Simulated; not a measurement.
# Quadrupole splitting of the ⁵⁷Fe Mössbauer doublet in paramagnetic LiFePO₄

LiFePO₄, the olivine cathode material of lithium batteries, holds its iron as high-spin Fe²⁺, which turns into Fe³⁺ as lithium is drawn out. Mössbauer spectroscopy tells the two apart by their isomer shifts and quadrupole splittings, most easily when the lines of each doublet stand clear of one another. What splitting does the computed electric field gradient imply for the lithiated compound, and is its doublet resolved? The first attempt below contains an error, which a check exposes and which is then corrected.

## From field gradient to two lines

All Fe sites in the *Pnma* structure are equivalent by symmetry, so one set of principal values serves for the whole crystal. In the paramagnet the local moments fluctuate fast enough for the magnetic field at the nucleus to average to zero. What remains is the coupling of the nuclear quadrupole moment Q to the gradient, taken as static:

H = [eQV_zz / (4I(2I − 1))] · [3I_z² − I(I + 1) + (η/2)(I₊² + I₋²)]

η = (V_xx − V_yy)/V_zz

The nuclear ground state has I = 1/2 and no quadrupole moment, so it does not split. For the excited state, I = 3/2, the diagonal elements are +eQV_zz/4 for m = ±3/2 and −eQV_zz/4 for m = ±1/2. The η term couples states whose m differs by 2, with matrix element eQV_zz η/(4√3). Diagonalisation leaves two doubly degenerate levels:

E = ±(eQV_zz/4) √(1 + η²/3)

ΔE_Q = (eQ|V_zz|/2) √(1 + η²/3)

Two transitions therefore start from the single ground level. The spectrometer scans them by moving the source, whose photon energy shifts by the first-order Doppler effect:

δE = E_γ v/c

Since v/c is only about 10⁻¹¹, higher orders do not matter here. The separation of the lines on the velocity axis is

Δ = ΔE_Q / (E_γ/c)

## The first attempt

The gradient comes from a PBEsol+U calculation with ordered collinear moments, which stand in for the disordered moments of the paramagnet. The primed quantities belong to other runs and serve later to judge its sensitivity.

| quantity | symbol | value | unit | origin |
| --- | --- | --- | --- | --- |
| principal value V_xx of the field gradient (∣V_xx∣ ≤ ∣V_yy∣ ≤ ∣V_zz∣) | V_xx | −4.684 | 10²¹ V/m² | computed [1] |
| principal value V_yy of the field gradient (∣V_xx∣ ≤ ∣V_yy∣ ≤ ∣V_zz∣) | V_yy | −12.58 | 10²¹ V/m² | computed [1] |
| principal value V_zz of the field gradient (∣V_xx∣ ≤ ∣V_yy∣ ≤ ∣V_zz∣) | V_zz | 17.26 | 10²¹ V/m² | computed [1] |
| quadrupole moment of the excited state of ⁵⁷Fe (I = 3/2) | Q | 0.16 | barn | tabulated nuclear quadrupole moment (Pyykkö's 2018 table) |
| experimental line width | Γ | 0.22 | mm/s | chosen condition (typical of a thin absorber) |
| V_zz at the same site from another level or geometry, as a measure of sensitivity | V_zz' | 17.28 | 10²¹ V/m² | computed [2] |
| asymmetry parameter η there | η' | 0.48 | – | computed [2] |
| V_zz at the same site from another level or geometry, as a measure of sensitivity | V_zz'' | 12.86 | 10²¹ V/m² | computed [3] |
| asymmetry parameter η there | η'' | 0.56 | – | computed [3] |

[1] Computed: unnamed code, PBEsol+U (U − J: Fe 4 eV), k mesh 2×4×5, smearing 0.02 eV, field gradient with PAW reconstruction, spin-polarised, scalar-relativistic, structure relaxed in this work, starting from the measured cell.

[2] Computed: unnamed code, PBEsol+U (U − J: Fe 4 eV), k mesh 2×3×4, smearing 0.02 eV, field gradient, scalar-relativistic, positions as given in the measured cell.

[3] Computed: unnamed code, PBEsol, k mesh 2×3×4, smearing 0.02 eV, field gradient, scalar-relativistic, structure relaxed in this work, starting from the measured cell.

Constants: E_γ = 14.41 keV; c = 2.9979×10⁸ m/s; h = 4.1357×10⁻¹⁵ eV s.

The asymmetry parameter is

η = [−4.684 − (−12.58)] / 17.26 = 0.457

With 1 barn = 10⁻²⁸ m², the product QV_zz is a voltage, and multiplying by e turns volts into electronvolts:

eQV_zz = 0.16 × 10⁻²⁸ m² × 17.26 × 10²¹ V/m² × 10⁹ neV/eV = 276.2 neV

Half of this is 138.1 neV, and the asymmetry factor is √(1 + 0.457²/3) = 1.034. Hence

ΔE_Q = 138.1 neV × 1.034 = 142.8 neV

For the velocity scale, the photon energy is divided by the speed of light and expressed in neV:

E_γ/c = 14.41 × 10³ / (2.9979 × 10⁸) × 10⁹ = 48070 neV per mm/s

Δ = 142.8 / 48070 = 0.00297 mm/s

This is about a hundredth of the experimental line width of 0.22 mm/s. The doublet would appear as a single line.

## The alarm

The same splitting can be judged without any velocity, as a frequency:

ΔE_Q/h = 142.8 × 10⁻⁹ eV / (4.1357 × 10⁻¹⁵ eV s) = 34.5 MHz

The excited nuclear state lives for roughly 0.14 µs, which gives a natural line width of roughly 1 MHz, or 5 neV. The two transitions are thus some thirty natural widths apart. On the velocity scale used above, however, the experimental line of 0.22 mm/s would be some two thousand natural widths broad, which a thin absorber does not produce.

The fault must lie in the conversion to velocity. There c was entered in m/s, so the quotient was an energy per m/s, although it was labelled as an energy per mm/s. Since 1 mm/s = 10⁻³ m/s, a factor of 10⁻³ is missing.

## The corrected splitting

E_γ/c = 14.41 × 10³ × 10⁻³ / (2.9979 × 10⁸) × 10⁹ = 48.07 neV per mm/s

A natural width of 5 neV now corresponds to about 0.1 mm/s. Source and absorber each contribute one such width, which accounts for most of the experimental 0.22 mm/s. The splitting becomes

Δ = 142.8 / 48.07 = 2.97 mm/s

Δ/Γ = 2.97 / 0.22 ≈ 14

The doublet is fully resolved, with its lines about fourteen line widths apart.

| quantity | this estimate | held against | unit | estimate less reference |
| --- | --- | --- | --- | --- |
| quadrupole splitting | 2.97 | 2.964 (a) | mm/s | +0.0060 (+0.2 %) |

(a) Measured: "Optimization of lithium content in LiFePO4 for superior electrochemical performance: the role of impurities" (2018, PubMed Central 9076985); 300 K; 57Fe Moessbauer spectroscopy; sample A, nominal Li 1.0, carbon coated, sol-gel; dominant doublet of a two-doublet fit; sample contains a minor Fe3+ impurity; room-temperature value.

## What the agreement is worth

The reference is a measurement at 300 K on a carbon-coated sol-gel sample with a minor Fe³⁺ impurity. The value belongs to the dominant doublet of a two-doublet fit, assigned to high-spin Fe²⁺. Estimate and measurement agree within the rounding of the inputs.

The agreement is closer than the model can claim. Q enters linearly and is uncertain by several per cent, being itself derived from computed gradients. Temperature matters too. In high-spin Fe²⁺ the sixth d electron produces most of the gradient, and heating spreads it over nearby orbitals, which lowers the splitting. The calculation describes static nuclei at zero temperature, so it should lie above a room-temperature value. It does, but only by 0.2 %. If the thermal reduction is larger than that, an error of opposite sign, in Q or in the computed gradient, must offset part of it.

Of the choices compared here, the treatment of the d electrons matters most. Without U, V_zz falls to 12.86/17.26 = 0.745 of the value used, and the splitting falls by about a quarter. By contrast, the run with U at the measured atomic positions gives almost the same V_zz as the relaxed structure. The precise splitting therefore leans on the chosen U of 4 eV, but the resolution of the doublet does not: even the smaller gradient leaves the lines about ten widths apart.

## Where the formula holds

The two-line formula requires a paramagnet without an applied magnetic field, whose moments fluctuate fast compared with the nuclear precession they would cause. Below the antiferromagnetic ordering temperature, which lies far below room temperature, a steady hyperfine field splits the ground state as well. The magnetic and quadrupole terms must then be diagonalised together, and the doublet gives way to a pattern of up to eight lines.

On heating within the paramagnetic phase the formula survives, but V_zz and η must come from the gradient averaged over thermally populated orbitals and vibrations.

Removing lithium adds a separate Fe³⁺ doublet as long as the charges stay put. If electrons hop between Fe²⁺ and Fe³⁺ at rates comparable with the hyperfine frequencies, of the order of tens of MHz, the lines broaden and merge, and a relaxation model is needed.

Particle size does not enter the formula. In very small particles, however, surface sites have gradients of their own, and a distribution of splittings replaces the single value.

Wall times in the study that this comes from, which may hold more runs than are used here (LiFePO4, 28 atoms, cutoff 420 eV), on shared hosts:

| run | level | k-mesh | hardware | wall time |
| --- | --- | --- | --- | --- |
| SCF and fields at the nuclei | PBEsol+U, spin-polarised | 2×3×4 | 8 threads of Intel Xeon Platinum 8259CL at 2.50GHz (Skylake/Cascade Lake) | 20 s |
| SCF and fields at the nuclei | PBEsol, spin-polarised | 2×3×4 | 8 threads of Intel Xeon Platinum 8259CL at 2.50GHz (Skylake/Cascade Lake) | 16 s |
| relaxation of atoms | PBEsol+U, spin-polarised | 2×3×4 | 8 threads of AMD EPYC 7R43 (Zen 3) | 57 s |
| relaxation of atoms and fields at the nuclei | PBEsol+U, spin-polarised | 2×3×4 | 4 threads of Arm Neoverse V1 | 97 s |
| SCF and fields at the nuclei | PBEsol+U, spin-polarised | 2×4×5 | 4 threads of Arm Neoverse V1 | 75 s |
| relaxation of atoms and fields at the nuclei | PBEsol+U, spin-polarised | 2×4×4 | 8 threads of Intel Xeon at 2.80GHz (Skylake/Cascade Lake) | 96 s |

[Starting structures of one or more of these runs were taken from the Crystallography Open Database.]
